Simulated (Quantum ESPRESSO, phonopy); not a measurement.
# ZrO2: optical frequency at Gamma without the LO-TO term, mode 7 against V/V0, fitted and tested on a withheld row

The database entry behind the starting cell differs from later determinations by our own check (about 0.5 % short), so it need not match the best structure at ambient conditions.

System: ZrO2, 1 Zr and 2 O in the cell, space group Fm-3m. Cell as run: a = 3.598, b = 3.598, c = 3.598 Å, angles 60.0, 60.0, 60.0°, 3 atoms. From the study “Grüneisen parameters and expansion of ZrO2 (Fm-3m)”.

Method: DFT PBE+D3(BJ), scalar-relativistic, plane waves, GBRV ultrasoft pseudopotentials (Quantum ESPRESSO 7.5). Settings shared by all rows: cutoff 45 Ry. Imaginary modes appear at V/V0 = 0.97, 0.985, 1, 1.015, 1.03 and 1.05, so too few stable volumes remain for a free-energy fit. The supercell is small, so only a few wavevectors are exact.

Results; the value marked ? is withheld:

```csv
V/V0,"optical frequency at Gamma without the LO-TO term, mode 7 (cm⁻¹)"
0.97,589.68
0.985,?
1,563.58
1.015,551.33
1.03,539.20
1.05,523.62
```

What optical frequency at Gamma without the LO-TO term, mode 7 should the row at V/V0 = 0.985 hold? Fit a suitable law to the other rows.

**Law.** A mode with a constant Grüneisen parameter γ obeys ln ω = const − γ ln V, a straight line in u = ln(V/1.015). In symbols, ln ω = c0 + c1 u, with optical frequency at Gamma without the LO-TO term, mode 7 in cm⁻¹.

**Fit.** Least squares on 5 rows: the means are -0.002333 for u and 6.31542 for ln ω; the sums about the means are Sxx = 0.00361546 and Sxy = -0.00541471. So c1 = Sxy/Sxx = -1.4977 and c0 = 6.31542 − c1 × (-0.002333) = 6.31193.

```csv
V/V0,u,ln ω,computed,fit,computed − fit
0.97,-0.045348,6.3796,589.68,589.838,-0.158
1,-0.014889,6.3343,563.58,563.535,0.045
1.015,0,6.3123,551.33,551.108,0.222
1.03,0.01467,6.2901,539.20,539.131,0.069
1.05,0.033902,6.2608,523.62,523.824,-0.204
```

The slope gives γ = −c1 = 1.5: the frequency falls as the cell expands.

**Prediction.** At V/V0 = 0.985, u = -0.030002, the fit gives ln ω = 6.3569, so the law predicts 576.436 cm⁻¹. The computed value is 576.42 cm⁻¹, 0.016 below the prediction (under 0.1 % of it). The row lies between fitted rows, so this is an interpolation.

Wall times in the study that this comes from, which may hold more runs than are used here (PBE+D3(BJ), ZrO2, cutoff 45 Ry), on shared hosts:

| program | run | atoms | k-mesh | supercell | hardware | runs | wall time |
| --- | --- | --- | --- | --- | --- | --- | --- |
| Quantum ESPRESSO's pw.x | SCF | 3 | 6×6×6 | – | 8 MPI ranks of Arm Neoverse V2 | 1 | 1.7 s |
| Quantum ESPRESSO's pw.x | cell relaxation | 3 | 8×8×8 | – | 8 MPI ranks of Arm Neoverse V2 | 1 | 8.5 s |
| Quantum ESPRESSO's pw.x | SCF | 3 | 8×8×8 | – | 8 MPI ranks of Arm Neoverse V2 | 6 | 2.9 to 3.6 s each |
| Quantum ESPRESSO's d3hess.x | Hessian of the dispersion term | 3 | 8×8×8 | – | 1 thread of Arm Neoverse V2 | 6 | 2.5 to 2.9 s each |
| Quantum ESPRESSO's ph.x | phonons by linear response | 3 | 8×8×8 | – | 8 MPI ranks of Arm Neoverse V2 | 6 | 46 to 53 s each |
| Quantum ESPRESSO's pw.x | SCF | 24 in the unit cell | 3×3×3 | 2×2×2 | 4 MPI ranks of Arm Neoverse V2 | 7 | 1.7 to 2.4 min each |

Each time is that of one step. Some steps read the files of earlier runs, which need not all be listed here.

[Logs are printed without paths, hosts, clocks, repeated set-up lines and the standing remarks that a program may print on its own settings, such as how far it seeks lower states.]

[Hosts, paths, dates, database ids (printed as entryN), source tags and the programs' standing remarks are cut or masked in the printed files.]

[A step with changed settings may run another functional than the one named; its input shows which.]
